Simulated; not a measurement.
# Charge state −1 of V_F in BaSnF6 (R-3)

How does the lattice of BaSnF6 (R-3) respond to V_F at charge −1, and which states lie at the filling edge? The model is a cell of 64 host atoms with 1 F taken out.

Main program and level: unnamed code; plane-wave PAW DFT, LDA; relaxation and single points of a defect supercell at fixed charge in a uniform background.

## (1) The starting structure

The cell holds 63 atoms: 8 Ba, 8 Sn and 47 F. Cell: a = 9.621 Å, b = 9.621 Å, c = 9.621 Å, α = 97.2°, β = 97.2°, γ = 97.2°. It derives from BaSnF6 (space group R-3). Nearest the centre at fractional (0.634, 0.577, 0.283): Sn50 at 1.97 Å, F51 at 2.66 Å, F55 at 2.66 Å, Ba56 at 2.72 Å, F38 at 2.72 Å, F21 at 2.72 Å, F7 at 2.77 Å, Ba49 at 2.83 Å. The cell carries charge −1.

The host's dielectric constants go in as inputs: (2.53, 2.53, 2.65) for the electrons alone, (8.72, 8.72, 8.58) with the ions, computed on the host (DFPT, LDA).

The cell's shortest repeat is 9.6 Å.

## (2) Relaxing the atoms, LDA

Each atom starts 0.03 Å or so off its site in a random direction. Forces are taken at the zone centre alone. The cell holds 1 electron more than the neutral one, with a uniform background that keeps it neutral on the whole.

qm1.relax/input.yaml

```yaml
crystal:
  lattice:
    - [7.21726092, 4.1668875, 4.80695195]
    - [-7.21726092, 4.1668875, 4.80695195]
    - [0.0, -8.3337751, 4.80695187]
  atoms:
    - { symbol: Ba, position: [0.0, 0.0, 0.0] }
    - { symbol: Sn, position: [0.25, 0.25, 0.25] }
    - { symbol: F, position: [0.13394895, 0.07730371, 0.28328104] }
    - { symbol: F, position: [0.28328104, 0.13394895, 0.07730371] }
    - { symbol: F, position: [0.42269629, 0.21671896, 0.36605105] }
    - { symbol: F, position: [0.21671896, 0.36605105, 0.42269629] }
    - { symbol: F, position: [0.36605105, 0.42269629, 0.21671896] }
    - { symbol: F, position: [0.07730371, 0.28328104, 0.13394895] }
    - { symbol: Ba, position: [0.0, 0.0, 0.5] }
    - { symbol: Sn, position: [0.25, 0.25, 0.75] }
    - { symbol: F, position: [0.13394895, 0.07730371, 0.78328104] }
    - { symbol: F, position: [0.28328104, 0.13394895, 0.57730371] }
    - { symbol: F, position: [0.42269629, 0.21671896, 0.86605105] }
    - { symbol: F, position: [0.21671896, 0.36605105, 0.92269629] }
    - { symbol: F, position: [0.36605105, 0.42269629, 0.71671896] }
    - { symbol: F, position: [0.07730371, 0.28328104, 0.63394895] }
    - { symbol: Ba, position: [0.0, 0.5, 0.0] }
    - { symbol: Sn, position: [0.25, 0.75, 0.25] }
    - { symbol: F, position: [0.13394895, 0.57730371, 0.28328104] }
    - { symbol: F, position: [0.28328104, 0.63394895, 0.07730371] }
    - { symbol: F, position: [0.42269629, 0.71671896, 0.36605105] }
    - { symbol: F, position: [0.21671896, 0.86605105, 0.42269629] }
    - { symbol: F, position: [0.36605105, 0.92269629, 0.21671896] }
    - { symbol: F, position: [0.07730371, 0.78328104, 0.13394895] }
    - { symbol: Ba, position: [0.0, 0.5, 0.5] }
    - { symbol: Sn, position: [0.25, 0.75, 0.75] }
    - { symbol: F, position: [0.13394895, 0.57730371, 0.78328104] }
    - { symbol: F, position: [0.28328104, 0.63394895, 0.57730371] }
    - { symbol: F, position: [0.42269629, 0.71671896, 0.86605105] }
    - { symbol: F, position: [0.21671896, 0.86605105, 0.92269629] }
    - { symbol: F, position: [0.36605105, 0.92269629, 0.71671896] }
    - { symbol: F, position: [0.07730371, 0.78328104, 0.63394895] }
    - { symbol: Ba, position: [0.5, 0.0, 0.0] }
    - { symbol: Sn, position: [0.75, 0.25, 0.25] }
    - { symbol: F, position: [0.63394895, 0.07730371, 0.28328104] }
    - { symbol: F, position: [0.78328104, 0.13394895, 0.07730371] }
    - { symbol: F, position: [0.92269629, 0.21671896, 0.36605105] }
    - { symbol: F, position: [0.71671896, 0.36605105, 0.42269629] }
    - { symbol: F, position: [0.86605105, 0.42269629, 0.21671896] }
    - { symbol: F, position: [0.57730371, 0.28328104, 0.13394895] }
    - { symbol: Ba, position: [0.5, 0.0, 0.5] }
    - { symbol: Sn, position: [0.75, 0.25, 0.75] }
    - { symbol: F, position: [0.63394895, 0.07730371, 0.78328104] }
    - { symbol: F, position: [0.78328104, 0.13394895, 0.57730371] }
    - { symbol: F, position: [0.92269629, 0.21671896, 0.86605105] }
    - { symbol: F, position: [0.71671896, 0.36605105, 0.92269629] }
    - { symbol: F, position: [0.86605105, 0.42269629, 0.71671896] }
    - { symbol: F, position: [0.57730371, 0.28328104, 0.63394895] }
    - { symbol: Ba, position: [0.5, 0.5, 0.0] }
    - { symbol: Sn, position: [0.75, 0.75, 0.25] }
    - { symbol: F, position: [0.78328104, 0.63394895, 0.07730371] }
    - { symbol: F, position: [0.92269629, 0.71671896, 0.36605105] }
    - { symbol: F, position: [0.71671896, 0.86605105, 0.42269629] }
    - { symbol: F, position: [0.86605105, 0.92269629, 0.21671896] }
    - { symbol: F, position: [0.57730371, 0.78328104, 0.13394895] }
    - { symbol: Ba, position: [0.5, 0.5, 0.5] }
    - { symbol: Sn, position: [0.75, 0.75, 0.75] }
    - { symbol: F, position: [0.63394895, 0.57730371, 0.78328104] }
    - { symbol: F, position: [0.78328104, 0.63394895, 0.57730371] }
    - { symbol: F, position: [0.92269629, 0.71671896, 0.86605105] }
    - { symbol: F, position: [0.71671896, 0.86605105, 0.92269629] }
    - { symbol: F, position: [0.86605105, 0.92269629, 0.71671896] }
    - { symbol: F, position: [0.57730371, 0.78328104, 0.63394895] }
  host:
    repeats: [2, 2, 2]
    atoms:
      - { symbol: Ba, position: [0.0, 0.0, 0.0] }
      - { symbol: Sn, position: [0.5, 0.5, 0.5] }
      # ... 6 more atoms of the perfect host
total_charge: -1
basis:
  ecutwfc: 420
  xc_grid: 2
hamiltonian:
  xc: lda
kpoints:
  mp_grid: { grid: [1, 1, 1] }
scf:
  occupations: { method: fixed }
  max_iter: 60
output:
  forces: true
  charged_corrections:
    epsilon: [2.53, 2.53, 2.65]
    static_epsilon: [8.72, 8.72, 8.58]
    defect_position: [0.635119, 0.58194, 0.284689]
relax:
  f_tol: 0.02
  max_steps: 80
  random_displacement: { amplitude: 0.03, seed: 2699 }
checkpoint:
  write: "../qm1.relax.run"
  compress: false
  write_wavefunctions: true
  write_every: 100000
```

Launch:

```bash
$ dft run input.yaml --threads 4 --pin off --max-ram 6594MiB --backend cpu --events-out ev --progress --plain --runs-dir out
```

Numbers of over 12 decimals in the logs are rounded to 6 here.

What it wrote:

```text
[... repeated set-up lines and file paths are left out, and long positions are rounded to six places ...]
Engine: dft, aarch64-unknown-linux-gnu
Pseudopotentials: kind: paw
Pseudopotential: Ba, paw, valence charge 10, recommended cutoff 420 eV (normal), Ba.paw
Pseudopotential: Sn, paw, valence charge 14, recommended cutoff 420 eV (normal), Sn.paw
Pseudopotential: F, paw, valence charge 7, recommended cutoff 420 eV (normal), F.paw
Functional definition: SPW92
  exchange = slater_x
  correlation = pw_c
Crystal: 63 atoms, lattice volume = 867.372 Å³
Basis set: ecut = 420 eV, 16907 PW (Γ), exchange–correlation on 144×144×144 points (8 copies of the dense FFT grid, shifted against one another)
Bands: 324, of which v1, the nominal top of the filled ones, is band 261 counted from 1 (260 counted from 0)
Symmetry: 1 space group operations
k-points: 1
Non-local potential: Ba, projectors of the file, l = 0: 3, l = 1: 2, l = 2: 2, l = 3: 2
Non-local potential: Sn, projectors of the file, l = 0: 2, l = 1: 2, l = 2: 2, l = 3: 2
Non-local potential: F, projectors of the file, l = 0: 2, l = 1: 2, l = 2: 1
PAW form: soft (Blöchl's): semilocal exchange-correlation on the pseudo side does not see the compensation charge
PAW frozen core: Ba, regenerated for the run's functional, and the local potential with it (the file was generated under x = pbe(κ = 0.804, μ = 0.219515), c = pbe(β = 0.066725))
PAW frozen core: Sn, regenerated for the run's functional, and the local potential with it (the file was generated under x = pbe(κ = 0.804, μ = 0.219515), c = pbe(β = 0.066725))
PAW frozen core: F, regenerated for the run's functional, and the local potential with it (the file was generated under x = pbe(κ = 0.804, μ = 0.219515), c = pbe(β = 0.066725))
PAW one-centre angular grid: Ba, 194 points (default); XC on 64 Gauss nodes
PAW one-centre angular grid: Sn, 590 points (default); XC on 64 Gauss nodes
PAW one-centre angular grid: F, 110 points (default); XC on 64 Gauss nodes
Initial density: superposition of atomic densities (neutral atoms scaled as one to the charged cell's electrons: chi_scale 0, normalization atom), corrected by the library's trained network
Initial wavefunctions: pseudopotential atomic-orbital guess
Functional: x = slater, c = lda
SCF iter   1: F=—  HF=-130635.385481 eV  |F-HF|=—  |Δ(HF+E_count)|=         —  Δρ=2.93e-2  dr2=8.78e0  ethr=1.77e-3  ⟨swp⟩=5.0  Hψ=1227  notcnv=0  defer=60
preconditioner: auto → Resta (q_TF=auto, 2.507 Å⁻¹)  ε∞=3.4  [insulator: Δε(μ)=1.948 eV  Ē_g=18.635 eV  n_scr=212 (ndim 8)  ℏωp=28.8 eV  f_vac=0.043  ε∞_Penn≈3.4]
SCF iter   2: F=—  HF=-130633.063270 eV  |F-HF|=—  |Δ(HF+E_count)|=    2.32e0  Δρ=8.65e-3  dr2=5.51e-1  ethr=1.68e-3  ⟨swp⟩=3.0  Hψ=526  notcnv=0  defer=56
SCF iter   3: F=—  HF=-130632.932822 eV  |F-HF|=—  |Δ(HF+E_count)|=   1.30e-1  Δρ=3.05e-3  dr2=7.32e-2  ethr=1.05e-4  ⟨swp⟩=3.0  Hψ=522  notcnv=0  defer=61
SCF iter   4: F=—  HF=-130632.913670 eV  |F-HF|=—  |Δ(HF+E_count)|=   1.92e-2  Δρ=1.22e-3  dr2=1.48e-2  ethr=1.40e-5  ⟨swp⟩=3.0  Hψ=495  notcnv=0  defer=61
SCF iter   5: F=—  HF=-130632.911761 eV  |F-HF|=—  |Δ(HF+E_count)|=   1.91e-3  Δρ=6.72e-4  dr2=5.22e-3  ethr=2.84e-6  ⟨swp⟩=2.0  Hψ=434  notcnv=0  defer=61
SCF iter   6: F=—  HF=-130632.912941 eV  |F-HF|=—  |Δ(HF+E_count)|=   1.18e-3  Δρ=3.45e-4  dr2=1.53e-3  ethr=1.00e-6  ⟨swp⟩=2.0  Hψ=493  notcnv=0  defer=56
SCF iter   7: F=—  HF=-130632.912782 eV  |F-HF|=—  |Δ(HF+E_count)|=   1.58e-4  Δρ=1.05e-4  dr2=1.22e-4  ethr=2.92e-7  ⟨swp⟩=2.0  Hψ=476  notcnv=0  defer=56
SCF iter   8: F=—  HF=-130632.912778 eV  |F-HF|=—  |Δ(HF+E_count)|=   3.92e-6  Δρ=4.52e-5  dr2=1.33e-5  ethr=2.34e-8  ⟨swp⟩=2.0  Hψ=491  notcnv=0  defer=56
SCF iter   9: F=-130632.912777 eV  HF=-130632.912777 eV  |F-HF|=7.53e-8  |Δ(HF+E_count)|=   1.69e-6  Δρ=8.33e-6  dr2=8.05e-7  ethr=1.92e-9  ⟨swp⟩=4.0  Hψ=1079  notcnv=0
SCF 1 converged in 9 iterations: F = -130632.912777 eV  dr2 = 8.05e-7
  greatest PAW one-centre occupation: 0.999 electrons in one spin orbital (limit 2), on the Sn atom at site 9 (counted from 0), in its partial waves of l = 2
relax step   1: F+E_penalty+E_count = -130632.91277650 eV  Δ(F+E_penalty+E_count) = +0.000e0 eV  max|allowed force component| = 2.111e0 eV/Å  Δτ_max = 0.0000 Å  (9 SCF iters, dr2 threshold 1.00e-5 eV, accepted)
[... the SCF cycles and remarks between the steps are left out from here to the last step ...]
relax step   2: F+E_penalty+E_count = -130633.92644459 eV  Δ(F+E_penalty+E_count) = -1.014e0 eV  max|allowed force component| = 1.929e0 eV/Å  Δτ_max = 0.1949 Å  (7 SCF iters, dr2 threshold 1.00e-4 eV, accepted)
relax step   3: F+E_penalty+E_count = -130634.64040661 eV  Δ(F+E_penalty+E_count) = -7.140e-1 eV  max|allowed force component| = 6.134e-1 eV/Å  Δτ_max = 0.1948 Å  (6 SCF iters, dr2 threshold 1.00e-4 eV, accepted)
relax step   4: F+E_penalty+E_count = -130634.76026629 eV  Δ(F+E_penalty+E_count) = -1.199e-1 eV  max|allowed force component| = 2.603e-1 eV/Å  Δτ_max = 0.0742 Å  (6 SCF iters, dr2 threshold 3.80e-5 eV, accepted)
relax step   5: F+E_penalty+E_count = -130634.54633201 eV  Δ(F+E_penalty+E_count) = +2.139e-1 eV  max|allowed force component| = 4.157e-1 eV/Å  Δτ_max = 0.1923 Å  (8 SCF iters, dr2 threshold 6.85e-6 eV, rejected (line search))
relax step   6: F+E_penalty+E_count = -130634.78945893 eV  Δ(F+E_penalty+E_count) = -2.919e-2 eV  max|allowed force component| = 1.223e-1 eV/Å  Δτ_max = 0.0492 Å  (9 SCF iters, accepted)
relax step   7: F+E_penalty+E_count = -130634.79147247 eV  Δ(F+E_penalty+E_count) = -2.014e-3 eV  max|allowed force component| = 3.799e-2 eV/Å  Δτ_max = 0.0174 Å  (5 SCF iters, dr2 threshold 2.69e-6 eV, accepted)
SCF iter   1: F=—  HF=-130634.792058 eV  |F-HF|=—  |Δ(HF+E_count)|=         —  Δρ=8.93e-4  dr2=3.46e-3  ethr=1.04e-5  ⟨swp⟩=5.0  Hψ=678  notcnv=0  defer=61
SCF iter   2: F=—  HF=-130634.791036 eV  |F-HF|=—  |Δ(HF+E_count)|=   1.02e-3  Δρ=3.96e-4  dr2=6.32e-4  ethr=6.63e-7  ⟨swp⟩=2.0  Hψ=536  notcnv=0  defer=60
SCF iter   3: F=—  HF=-130634.790889 eV  |F-HF|=—  |Δ(HF+E_count)|=   1.47e-4  Δρ=1.06e-4  dr2=6.73e-5  ethr=1.21e-7  ⟨swp⟩=2.0  Hψ=509  notcnv=0  defer=56
SCF iter   4: F=—  HF=-130634.792432 eV  |F-HF|=—  |Δ(HF+E_count)|=   1.54e-3  Δρ=3.78e-5  dr2=8.07e-6  ethr=1.29e-8  ⟨swp⟩=2.0  Hψ=479  notcnv=0  defer=56
SCF iter   5: F=—  HF=-130634.792431 eV  |F-HF|=—  |Δ(HF+E_count)|=   1.38e-6  Δρ=8.44e-6  dr2=6.79e-7  ethr=1.55e-9  ⟨swp⟩=2.0  Hψ=522  notcnv=0  defer=56
SCF iter   6: F=—  HF=-130634.792431 eV  |F-HF|=—  |Δ(HF+E_count)|=   1.22e-7  Δρ=4.19e-6  dr2=1.05e-7  ethr=1.92e-11  ⟨swp⟩=5.0  Hψ=1249  notcnv=0
SCF iter   7: F=-130634.792431 eV  HF=-130634.792431 eV  |F-HF|=4.74e-9  |Δ(HF+E_count)|=   1.65e-8  Δρ=1.56e-6  dr2=1.33e-8  ethr=1.92e-11  ⟨swp⟩=4.0  Hψ=981  notcnv=0
SCF 8 converged in 7 iterations: F = -130634.792431 eV  dr2 = 1.33e-8
relax step   8: F+E_penalty+E_count = -130634.79243080 eV  Δ(F+E_penalty+E_count) = -9.583e-4 eV  max|allowed force component| = 1.247e-2 eV/Å  Δτ_max = 0.0124 Å  (7 SCF iters, accepted)
NSCF: frozen V_eff on 1 k-points
the band table was solved once a step of the walk had ended and its energy, with any forces and stress, was formed, with the checks that follow a solve (1443 applications of the Hamiltonian). They found nothing against the state; [...]
SCF converged after 7 iterations
Free energy (F): -130634.792431 eV
Harris-Foulkes:  -130634.792431 eV  (|F-HF|=4.74e-9)
Internal energy: -130634.792431 eV  (E = F + TS)
E sigma→0 (E₀):  -130634.792431 eV
Fermi energy:    7.139622 eV
--- Per-component energies (eV) ---
  E_band       = -2464.018853
  E_kinetic    = 12545.809357
  E_local      = -37761.183405  (includes V_loc(G=0)·N_el)
  E_nonlocal   = 3843.477404
  E_hartree    = 15985.943120
  E_xc         = -8023.672255
  E_vxc        = -6616.721864  (∫ρ·V_xc dr)
  E_paw        = -81329.353089  (= ΣΔE_a)
  E_vpaw       = -6447.381631  (= ΣTr[D̂ρ^β])
  E_aug_tail   = 0.094875  (compensation charges beyond the density's cutoff)
  E_ewald      = -35906.890579
  E_core_change = 10.982141  (= ΣΔE_core)
  E_smearing   = -0.000000  (= −TS)
  E_closure    = -0.000000  (closes the sum)
  E_deformation_potential = -15.426569  (in the stress; not in F)
  Σ components = -130634.792431   (vs F -130634.792431, Δ=0.00e0)
--- Forces (eV/Å), atoms counted from 1 ---
  atom   1  Ba    -0.00164874     0.00223799     0.00094067
  atom   2  Sn    -0.00084537     0.00025906    -0.00028720
  [... 4 atoms left out ...]
  atom   7  F      0.00017366    -0.00149785    -0.00221235
  [... 13 atoms left out ...]
  atom  21  F      0.00280371    -0.00201550    -0.00150873
  [... 16 atoms left out ...]
  atom  38  F     -0.00027269     0.00006944    -0.00079307
  [... 10 atoms left out ...]
  atom  49  Ba    -0.00011402     0.00091289     0.00532019
  atom  50  Sn     0.00657032    -0.00724922     0.00539658
  atom  51  F     -0.00354302     0.00389124    -0.00000817
  atom  52  F     -0.00554568    -0.00116806    -0.00018373
  atom  53  F      0.00600826     0.00626194    -0.00055135
  [... 1 atom left out ...]
  atom  55  F     -0.00250466     0.00307520    -0.00634473
  atom  56  Ba    -0.00305579     0.00241636     0.00029496
  [... 7 atoms left out ...]
  max |Σ_I F_I| component: 6.26e-5 eV/Å
--- Charged-cell corrections in eV (Makov–Payne, q = -1.000 e, ε = [8.720, 8.720, 8.580]) ---
  F (periodic)     = -130634.792431  (uncorrected; the corrections below are reported, never added to it)
  E_corr1          = +0.247676  (monopole, q²α_M/2ε̄L, of the cell on which ε is isotropic)
  F Makov-Payne    = -130634.544755  (F + E_corr1; no measured alignment; for a localised charge, not one spread in a band: unchecked)
  no potential alignment in this run, which stands beside a crystal: run the host's input off dft write-host-input, and read the two finished runs by dft place-levels (neither reads a slab, a wire or a sheet, whose cell leaves a vacuum)
--- Band table (eV) ---
  k-point 0: bands = ["-19.0346", "-18.8922", "-18.8193", "-18.7802", [... 316 left out ...] "15.5955", "15.6716", "15.6928", "15.7387"]
--- Relaxed structure (8 steps of the walk, 7 accepted, 0 SCFs on fresh bases) ---
  F+E_penalty+E_count = -130634.79243080 eV   max|allowed force component| = 1.247e-2 eV/Å
  atoms:
    - { symbol: Ba, position: [-0.007219, -0.007350, 0.009873] }
    - { symbol: Sn, position: [0.251764, 0.252421, 0.248348] }
    [... 4 atoms left out ...]
    - { symbol: F, position: [0.373478, 0.424526, 0.219565] }
    [... 13 atoms left out ...]
    - { symbol: F, position: [0.428279, 0.707899, 0.362101] }
    [... 16 atoms left out ...]
    - { symbol: F, position: [0.712125, 0.378208, 0.416017] }
    [... 10 atoms left out ...]
    - { symbol: Ba, position: [0.504738, 0.508505, -0.007480] }
    - { symbol: Sn, position: [0.734138, 0.718036, 0.266709] }
    - { symbol: F, position: [0.778960, 0.623256, 0.059034] }
    - { symbol: F, position: [0.947181, 0.721642, 0.377836] }
    - { symbol: F, position: [0.722870, 0.885277, 0.438176] }
    [... 1 atom left out ...]
    - { symbol: F, position: [0.563625, 0.777134, 0.119930] }
    - { symbol: Ba, position: [0.494899, 0.497722, 0.507373] }
    [... 7 atoms left out ...]
```

Elapsed: 56 s, on 4 threads of Arm Neoverse V1, shared host; peak memory 1.2 GiB; 3.5 min of CPU time.

Relaxation path:

| step | energy less that of the first step (eV) | largest force component (eV/Å) |
| --- | --- | --- |
| 1 | 0.0000 | 2.1107 |
| 2 | -1.0137 | 1.9291 |
| 3 | -1.7276 | 0.6134 |
| 4 | -1.8475 | 0.2603 |
| 5 | -1.6336 | 0.4157 |
| 6 | -1.8767 | 0.1223 |
| 7 | -1.8787 | 0.0380 |
| 8 | -1.8797 | 0.0125 |

Relaxation step 5 was tried and not accepted.

The atoms that moved most (Å, from the sites as typed, ahead of the random displacement, the mean shift of all atoms taken out):

| atom | dx | dy | dz | length |
| --- | --- | --- | --- | --- |
| Sn50 | 0.113 | -0.339 | -0.148 | 0.387 |
| F54 | 0.076 | -0.156 | -0.185 | 0.253 |
| F52 | 0.138 | 0.024 | 0.199 | 0.244 |
| F53 | -0.098 | -0.024 | 0.198 | 0.222 |
| F51 | 0.042 | 0.089 | -0.159 | 0.187 |
| F55 | -0.058 | 0.034 | -0.161 | 0.175 |
| Ba9 | 0.007 | 0.031 | -0.160 | 0.163 |
| F38 | -0.124 | 0.087 | 0.006 | 0.152 |

The largest force component ends at 0.0125 eV/Å, within the tolerance of 0.02 eV/Å. The energy fell by 1.88 eV, counted from the randomly displaced start.

The atoms nearest to the centre after the run:

```csv
atom,distance (Å)
Sn50,1.598
F38,2.569
F21,2.614
F7,2.698
F55,2.728
F51,2.763
Ba56,2.812
Ba49,2.875
F40,2.893
F59,2.934
```

[end of part 1 of 2]

[Logs are printed without paths, hosts, clocks, repeated set-up lines and the standing remarks that a program may print on its own settings, such as how far it seeks lower states.]

[Hosts, paths, dates, database ids (printed as entryN), source tags and the programs' standing remarks are cut or masked in the printed files.]

[A defect's name tells the site on which it was built; relaxed atoms can leave that site.]

[For some hosts the program warned that the k-mesh of the response run may be too coarse for force constants and the static dielectric constant; such warnings are not shown here.]
